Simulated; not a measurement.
# V_Ba in BaH2 (Pnma), charge +1

Wanted: the geometry of V_Ba at charge +1 in BaH2 (Pnma), and the states that it brings. We take a cell of 96 host atoms with 1 Ba taken out.

Main program and level: unnamed code; plane-wave PAW DFT, PBEsol, r2SCAN and HSE06 form with 0.35 exact exchange; relaxation and single points of a defect supercell at fixed charge in a uniform background.

Report form: the programs' logs are mostly left out.

In doubt: the hybrid run may have settled on a false gap or state (step 5), so the values of those runs are not to be relied on; a hybrid run on one k-point (steps 5, 6), which bears on gaps, levels and energies.

## 1. Set-up

The cell holds 95 atoms: 31 Ba and 64 H. Its edges and angles: a = 13.286 Å, b = 10.572 Å, c = 15.416 Å, α = 90.0°, β = 90.0°, γ = 51.1°. It derives from BaH2 (space group Pnma). Nearest the centre at fractional (0.318, 0.625, 0.556): H47 at 2.55 Å, H17 at 2.57 Å, H18 at 2.57 Å, H90 at 2.59 Å, H13 at 2.78 Å, H38 at 2.87 Å, H39 at 2.87 Å, H35 at 2.94 Å. The cell carries charge +1.

Screening for the image-charge correction: ε∞ = (4.57, 4.49, 4.71), ε0 = (10.33, 10.22, 11.39), computed on the host (DFPT, PBEsol).

The cell's shortest repeat is 10.6 Å.

The run is spin-polarised, with the moment locked to 1 μB.

## 2. Relaxing the atoms, PBEsol

Each atom starts 0.05 Å or so off its site in a random direction: a symmetric start keeps its symmetry, and would miss off-centre moves and Jahn–Teller distortions. Forces are taken at the zone centre alone. The cell holds 1 electron fewer than the neutral one, with a uniform background that keeps it neutral on the whole. The electron count is odd, so at least one spin is unpaired; this run locks the moment at 1 μB.

qp1_M1.relax/input.yaml

```yaml
crystal:
  lattice:
    - [6.64284504, 0.0, 0.0]
    - [6.64284504, 8.22469564, 0.0]
    - [0.0, 0.0, 7.70803701]
  atoms:
    - { symbol: Ba, position: [0.135597, 0.625, 0.388608] }
    - { symbol: Ba, position: [0.635597, 0.125, 0.388608] }
    - { symbol: Ba, position: [0.364403, 0.875, 0.611392] }
    - { symbol: Ba, position: [0.864403, 0.375, 0.611392] }
    - { symbol: Ba, position: [0.135597, 0.125, 0.111392] }
    - { symbol: Ba, position: [0.635597, 0.625, 0.111392] }
    - { symbol: Ba, position: [0.364403, 0.375, 0.888608] }
    - { symbol: Ba, position: [0.864403, 0.875, 0.888608] }
    - { symbol: H, position: [0.401984, 0.125, 0.687528] }
    - { symbol: H, position: [0.901984, 0.625, 0.687528] }
    - { symbol: H, position: [0.098016, 0.375, 0.312472] }
    - { symbol: H, position: [0.598016, 0.875, 0.312472] }
    - { symbol: H, position: [0.401984, 0.625, 0.812472] }
    - { symbol: H, position: [0.901984, 0.125, 0.812472] }
    - { symbol: H, position: [0.098016, 0.875, 0.187528] }
    - { symbol: H, position: [0.598016, 0.375, 0.187528] }
    - { symbol: H, position: [0.476518, 0.875, 0.92821] }
    - { symbol: H, position: [0.976518, 0.375, 0.92821] }
    - { symbol: H, position: [0.023482, 0.625, 0.07179] }
    - { symbol: H, position: [0.523482, 0.125, 0.07179] }
    - { symbol: H, position: [0.476518, 0.375, 0.57179] }
    - { symbol: H, position: [0.976518, 0.875, 0.57179] }
    - { symbol: H, position: [0.023482, 0.125, 0.42821] }
    - { symbol: H, position: [0.523482, 0.625, 0.42821] }
  supercell: [2, 1, 2]
  defects: [{ vacancy: 29 }]
total_charge: 1
basis:
  ecutwfc: 420
  xc_grid: 2
hamiltonian:
  xc: pbesol
kpoints:
  mp_grid: { grid: [1, 1, 1] }
magnetization:
  spin_polarized: true
  initial_magnetization: 1
  spin_locking: { lock_magnetization: hard }
scf:
  occupations: { method: fixed }
  max_iter: 80
output:
  forces: true
  charged_corrections:
    epsilon: [4.57, 4.49, 4.71]
    static_epsilon: [10.33, 10.22, 11.39]
    defect_position: [0.31776, 0.625, 0.556443]
relax:
  f_tol: 0.02
  max_steps: 60
  random_displacement: { amplitude: 0.05, seed: 389 }
checkpoint:
  write: "../qp1_M1.relax.run"
  compress: false
  write_wavefunctions: true
  write_every: 100000
```

Started as:

```sh
$ dft run input.yaml --threads 32 --pin off --max-ram 131891MiB --backend cuda --events-out ev --progress --plain --runs-dir out
```

The job ended after 25 s (1 × NVIDIA GB200 with 32 threads of Arm Neoverse V2, shared host; peak memory 1.7 GiB; 2.2 min of CPU time).

Step by step (22 of 39):

```csv
step,energy less that of the first step (eV),largest force component (eV/Å)
1,0.0000,0.5644
3,-1.1093,0.3023
5,-1.4566,0.2784
6,-1.5483,0.2803
8,-1.6772,0.1609
10,-1.7236,0.0743
12,-1.8392,0.2063
14,-2.5049,0.7082
15,-2.9763,0.6942
17,-3.0841,1.3039
19,-3.4050,0.5922
21,-3.6323,0.8933
23,-3.7937,0.3747
25,-3.8452,0.6776
26,-3.8696,0.1453
28,-3.9040,0.0466
30,-3.9124,0.0337
32,-3.9304,0.0994
34,-4.0017,0.1239
35,-4.0481,0.1132
37,-4.0872,0.1396
39,-4.1017,0.0093
```

Relaxation steps 17, 37 were tried and not accepted.

The atoms that moved most (Å, from the sites as typed, ahead of the random displacement):

| atom | dx | dy | dz | length |
| --- | --- | --- | --- | --- |
| H90 | 2.437 | 0.120 | -2.019 | 3.166 |
| H86 | -0.674 | -1.791 | -0.979 | 2.149 |
| H60 | -0.129 | 0.043 | -0.810 | 0.821 |
| H13 | -0.399 | 0.028 | -0.616 | 0.734 |
| H47 | 0.420 | -0.033 | -0.005 | 0.421 |
| Ba72 | -0.391 | -0.092 | -0.045 | 0.404 |
| H82 | 0.092 | -0.288 | 0.187 | 0.356 |
| H39 | -0.188 | -0.237 | 0.161 | 0.342 |

The largest force component ends at 0.0093 eV/Å, within the tolerance of 0.02 eV/Å. The energy fell by 4.10 eV, counted from the randomly displaced start.

Neighbours of the ideal centre at the end:

```
atom  distance (Å)
 H47         2.457
 H18         2.492
 H17         2.661
 H38         3.176
 H35         3.195
 H39         3.197
 H82         3.282
 H13         3.513
```

## 3. Levels and charges at this geometry

The relaxed structure is kept and the sampling changed to a 2×2×2 shifted mesh. This run also reports how far each state near the gap is spread, and the spin density at the nuclei.

The sampling is now a 2×2×2 shifted mesh.

qp1_M1.semi/input.yaml

```yaml
crystal:
  checkpoint: "../qp1_M1.relax.run"
  host: checkpoint
total_charge: 1
basis:
  ecutwfc: 420
  xc_grid: 2
hamiltonian:
  xc: pbesol
kpoints:
  mp_grid: { grid: [2, 2, 2], shift: [0.5, 0.5, 0.5] }
magnetization:
  spin_polarized: true
  initial_magnetization: 1
  spin_locking: { lock_magnetization: hard }
scf:
  occupations: { method: fixed }
  max_iter: 80
output:
  forces: true
  charged_corrections:
    epsilon: [4.57, 4.49, 4.71]
    static_epsilon: [10.33, 10.22, 11.39]
    defect_position: [0.31776, 0.625, 0.556443]
  eigenvalues: true
  eigenstates: { localisation: true }
  efg: {}
checkpoint:
  read: "../qp1_M1.relax.run"
  write: "../qp1_M1.semi.run"
  compress: false
  write_wavefunctions: false
  write_every: 100000
```

The job ended after 6.7 s (1 × NVIDIA GB200 with 32 threads; peak memory 2.9 GiB).

Under PBEsol at a 2×2×2 shifted mesh the largest force component on this structure is 0.09 eV/Å.

States next to the filling edge at the first k-point, on the run's own zero (eigenstates.tsv). The participation number counts the atoms that a state is spread over, of 95; bands count from 0.

```
spin  band  energy (eV)  occupation  participation  largest share on  share
down   180        4.534        1.00           40.3               H17   0.08
down   181        4.579        1.00           27.2               H13   0.14
down   182        4.630        1.00           33.2               H47   0.11
down   183        4.671        1.00           44.8               H17   0.07
down   184        4.711        1.00           37.8               H17   0.10
down   185        4.854        1.00           32.6               H13   0.10
down   186        5.080        0.00           42.6               H47   0.09
down   187        7.444        0.00           24.0               H86   0.10
down   188        7.582        0.00           68.4               H90   0.05
down   189        7.736        0.00           60.8               H90   0.05
down   190        7.832        0.00           76.9              Ba51   0.03
  up   181        4.522        1.00           31.9               H13   0.12
  up   182        4.578        1.00           34.4               H18   0.09
  up   183        4.633        1.00           45.1               H17   0.07
  up   184        4.677        1.00           34.4               H17   0.12
  up   185        4.787        1.00           42.8               H13   0.07
  up   186        5.011        1.00           53.0               H47   0.06
  up   187        7.437        0.00           24.0               H86   0.10
  up   188        7.576        0.00           68.9               H90   0.04
  up   189        7.731        0.00           61.0               H90   0.05
  up   190        7.826        0.00           77.0              Ba51   0.03
  up   191        7.938        0.00           71.5              Ba53   0.03
```

The largest moments in the atoms' spheres: H47 0.07, H13 0.05, H33 0.03, H69 0.03, H38 0.03, H35 0.03 μB.

Isotropic hyperfine couplings from the contact spin densities (Fermi contact term with core polarisation, no dipolar part), the largest:

```
atom  isotope  distance from the centre (Å)  contact spin density (e/Å³)  A (MHz)
 H47       1H                          2.46                        0.185    122.5
 H13       1H                          3.51                        0.115     76.0
 H33       1H                          4.90                       0.0740     49.0
 H69       1H                          5.44                       0.0728     48.2
 H38       1H                          3.18                       0.0667     44.2
 H93       1H                          4.94                       0.0665     44.0
 H35       1H                          3.19                       0.0631     41.8
 H24       1H                          5.37                       0.0552     36.5
 H21       1H                          5.38                       0.0539     35.7
 H44       1H                          4.96                       0.0533     35.3
```

## 4. Single point on the relaxed structure, r2SCAN

r2SCAN on the same structure is run to see how far the result rests on the functional, though not on the errors that semilocal functionals share; the sampling changes too, to the zone centre alone, so differences hold both changes.

The sampling is now the zone centre alone.

qp1_M1.scan/input.yaml

```yaml
crystal:
  checkpoint: "../qp1_M1.relax.run"
  host: checkpoint
total_charge: 1
basis:
  ecutwfc: 500
  xc_grid: 2
hamiltonian:
  xc: r2scan
kpoints:
  mp_grid: { grid: [1, 1, 1] }
magnetization:
  spin_polarized: true
  initial_magnetization: 1
  spin_locking: { lock_magnetization: hard }
scf:
  occupations: { method: fixed }
  max_iter: 80
output:
  forces: true
  charged_corrections:
    epsilon: [4.57, 4.49, 4.71]
    static_epsilon: [10.33, 10.22, 11.39]
    defect_position: [0.31776, 0.625, 0.556443]
  eigenvalues: true
checkpoint:
  write: "../qp1_M1.scan.run"
  compress: false
  write_wavefunctions: false
  write_every: 100000
```

Elapsed: 2.6 s, on 1 × NVIDIA GB200 with 32 threads; peak memory 1.7 GiB.

Under r2SCAN at the zone centre alone the largest force component on this structure is 0.78 eV/Å, so it isn't at rest in these settings. Filled and empty levels lie 0.12 eV apart, against 0.07 eV under PBEsol at the same k-points.

The largest moments in the atoms' spheres: H47 0.09, H13 0.05, H33 0.04, H35 0.04, H93 0.03, H69 0.03 μB.

## 5. Relaxation, HSE06 form with 0.35 exact exchange

A change of functional changes the forces, most of all where a carrier localises, so the structure is relaxed again under HSE06 form with 0.35 exact exchange.

qp1_M1.hrelax/input.yaml

```yaml
crystal:
  checkpoint: "../qp1_M1.relax.run"
  host: checkpoint
total_charge: 1
basis:
  ecutwfc: 420
  xc_grid: 2
hamiltonian:
  xc: { preset: hse06, exx: 0.35 }
kpoints:
  mp_grid: { grid: [1, 1, 1] }
magnetization:
  spin_polarized: true
  initial_magnetization: 1
  spin_locking: { lock_magnetization: hard }
scf:
  occupations: { method: fixed }
  max_iter: 80
output:
  forces: true
  charged_corrections:
    epsilon: [4.57, 4.49, 4.71]
    static_epsilon: [10.33, 10.22, 11.39]
    defect_position: [0.31776, 0.625, 0.556443]
relax:
  f_tol: 0.03
  max_steps: 40
  escape_saddle: false
checkpoint:
  read: "../qp1_M1.relax.run"
  write: "../qp1_M1.hrelax.run"
  compress: false
  write_wavefunctions: true
  write_every: 100000
```

Elapsed: 93 s, on 1 × NVIDIA GB200 with 32 threads; peak memory 2.1 GiB; 5.7 min of CPU time.

The steps of the relaxation:

```
step  energy less that of the first step (eV)  largest force component (eV/Å)
   1                                   0.0000                          0.8910
   2                                  -0.0052                          0.2154
   3                                  -0.0629                          0.1109
   4                                  -0.0814                          0.1766
   5                                  -0.1178                          0.3624
   6                                  -0.1987                          0.1534
   7                                  -0.2463                          0.1928
   8                                  -0.3146                          0.3898
   9                                  -0.4336                          0.6398
  10                                  -0.6347                          0.8783
  11                                  -0.9372                          1.1349
  12                                  -1.0604                          1.7782
  13                                  -1.2087                          0.4907
  14                                  -1.2555                          0.2654
  15                                  -1.2641                          0.4357
  16                                  -1.2897                          0.0895
  17                                  -1.2897                          0.0899
  18                                  -1.2941                          0.0553
  19                                  -1.2957                          0.0482
  20                                  -1.2972                          0.0154
```

The atoms that moved most (Å):

```
atom      dx      dy      dz  length
 H35  -0.831  -1.114   0.000   1.390
 H47   0.579   0.545  -0.571   0.979
Ba72   0.196  -0.088   0.039   0.218
Ba27  -0.028   0.026   0.164   0.169
 H33  -0.010   0.012  -0.163   0.164
Ba25  -0.149   0.026  -0.014   0.152
 H95   0.120  -0.055   0.037   0.137
 H85   0.061  -0.047   0.113   0.137
```

The largest force component ends at 0.0154 eV/Å, within the tolerance of 0.03 eV/Å. The energy fell by 1.30 eV.

Neighbours of the ideal centre at the end:

```
atom  distance (Å)
 H47         1.949
 H35         2.124
 H18         2.431
 H17         2.611
 H39         3.120
 H38         3.141
 H82         3.259
 H13         3.391
```

Among the atoms that came to bonding distance: H35–H47 0.83 Å (from 3.08).

## 6. Single point on the relaxed structure

This run also reports how far each state near the gap is spread, and the spin density at the nuclei.

qp1_M1.hyb/input.yaml

```yaml
crystal:
  checkpoint: "../qp1_M1.hrelax.run"
  host: checkpoint
total_charge: 1
basis:
  ecutwfc: 420
  xc_grid: 2
hamiltonian:
  xc: { preset: hse06, exx: 0.35 }
kpoints:
  mp_grid: { grid: [1, 1, 1] }
magnetization:
  spin_polarized: true
  initial_magnetization: 1
  spin_locking: { lock_magnetization: hard }
scf:
  occupations: { method: fixed }
  max_iter: 80
output:
  forces: true
  charged_corrections:
    epsilon: [4.57, 4.49, 4.71]
    static_epsilon: [10.33, 10.22, 11.39]
    defect_position: [0.31776, 0.625, 0.556443]
  eigenvalues: true
  eigenstates: { localisation: true }
  efg: {}
checkpoint:
  read: "../qp1_M1.hrelax.run"
  write: "../qp1_M1.hyb.run"
  compress: false
  write_wavefunctions: true
  write_every: 100000
```

Run time: 15 s. Hardware: 1 × NVIDIA GB200 with 32 threads; peak memory 2.7 GiB.

Under HSE06 form with 0.35 exact exchange at the zone centre alone, the highest filled state is spin up, spread over 7 of 95 atoms, and the lowest empty one, 1.46 eV above it, is spin down, spread over 22 of 95 atoms.

The largest moments in the atoms' spheres: Ba27 0.02, H47 0.01, Ba26 0.01, Ba72 0.01, Ba28 0.01, Ba29 0.01 μB.

Contact couplings A = (2/3) μ0 ge μB gN μN ρs / (2S h), for each element's most abundant magnetic isotope:

```csv
atom,isotope,distance from the centre (Å),contact spin density (e/Å³),A (MHz)
Ba26,137Ba,5.72,1.54,114.5
H47,1H,1.95,0.160,106.1
Ba28,137Ba,4.43,1.27,94.4
Ba25,137Ba,3.83,0.894,66.2
Ba72,137Ba,3.79,0.669,49.6
```

## 7. What came out

| Item | Value |
| --- | --- |
| charge | +1 |
| total moment | 1.00 μB, locked in the input |
| energy gained in the first finished relaxation of this state as set up | 4.10 eV, from the randomly displaced start |
| largest displacement from the ideal sites (HSE06 form with 0.35 exact exchange) | 3.23 Å, counted against the far atoms |
| atoms nearest to the centre (HSE06 form with 0.35 exact exchange) | H 1.95, H 2.12, H 2.43, H 2.61, H 3.12, H 3.14 Å |
| states at the filling edge (PBEsol, 2×2×2 shifted mesh) | highest filled above lowest empty |
| largest moment in an atom's sphere (PBEsol, 2×2×2 shifted mesh) | 0.07 μB on H47, 2.5 Å from the centre |
| largest moment in an atom's sphere (r2SCAN, zone centre alone) | 0.09 μB on H47, 2.5 Å from the centre |
| highest filled state at the first k-point (HSE06 form with 0.35 exact exchange, zone centre alone) | spin up, spread over 7 of 95 atoms |
| lowest empty state at the first k-point (HSE06 form with 0.35 exact exchange, zone centre alone) | 1.46 eV above it, spin down, spread over 22 of 95 atoms |
| largest moment in an atom's sphere (HSE06 form with 0.35 exact exchange, zone centre alone) | 0.02 μB on Ba27, 4.5 Å from the centre |
| largest contact hyperfine coupling (HSE06 form with 0.35 exact exchange, zone centre alone) | 114 MHz (137Ba, Ba26) |

**Reading.** At charge +1 the cell relaxes by 4.10 eV from its start (a figure that depends in part on that start) in its first finished relaxation; after the last one (HSE06 form with 0.35 exact exchange) atoms stand up to 3.23 Å from the ideal sites; at the first k-point (HSE06 form with 0.35 exact exchange, zone centre alone) the highest filled state is spread over 7 of 95 atoms and the lowest empty one lies 1.46 eV above it. The energy fell by 4.102 eV from the randomly displaced start; against the sites as typed, H90 ends farthest off, by 3.17 Å. Under PBEsol at a 2×2×2 shifted mesh, the highest filled level lies above the lowest empty one, over k-points or spin channels, which fixed occupations don't describe. Under PBEsol the spin or a carrier reads as spread out; as far as it is, those hyperfine couplings shrink as the cell grows and aren't those of a centre alone. Under r2SCAN at the zone centre alone the largest force component on this structure is 0.78 eV/Å, so it isn't at rest in these settings. Under HSE06 form with 0.35 exact exchange, first to last step the energy falls by 1.297 eV; the largest move, 1.39 Å, is that of H35. What this leaves open (HSE06 form with 0.35 exact exchange results): sampling at the zone centre alone can move energies of charged and open-shell states by tenths of an eV or more in cells of this size; spin–orbit coupling, which can matter with heavy atoms, is left out.

[Logs are printed without paths, hosts, clocks, repeated set-up lines and the standing remarks that a program may print on its own settings, such as how far it seeks lower states.]

[Hosts, paths, dates, database ids (printed as entryN), source tags and the programs' standing remarks are cut or masked in the printed files.]

[A defect's name tells the site on which it was built; relaxed atoms can leave that site.]

[For some hosts the program warned that the k-mesh of the response run may be too coarse for force constants and the static dielectric constant; such warnings are not shown here.]
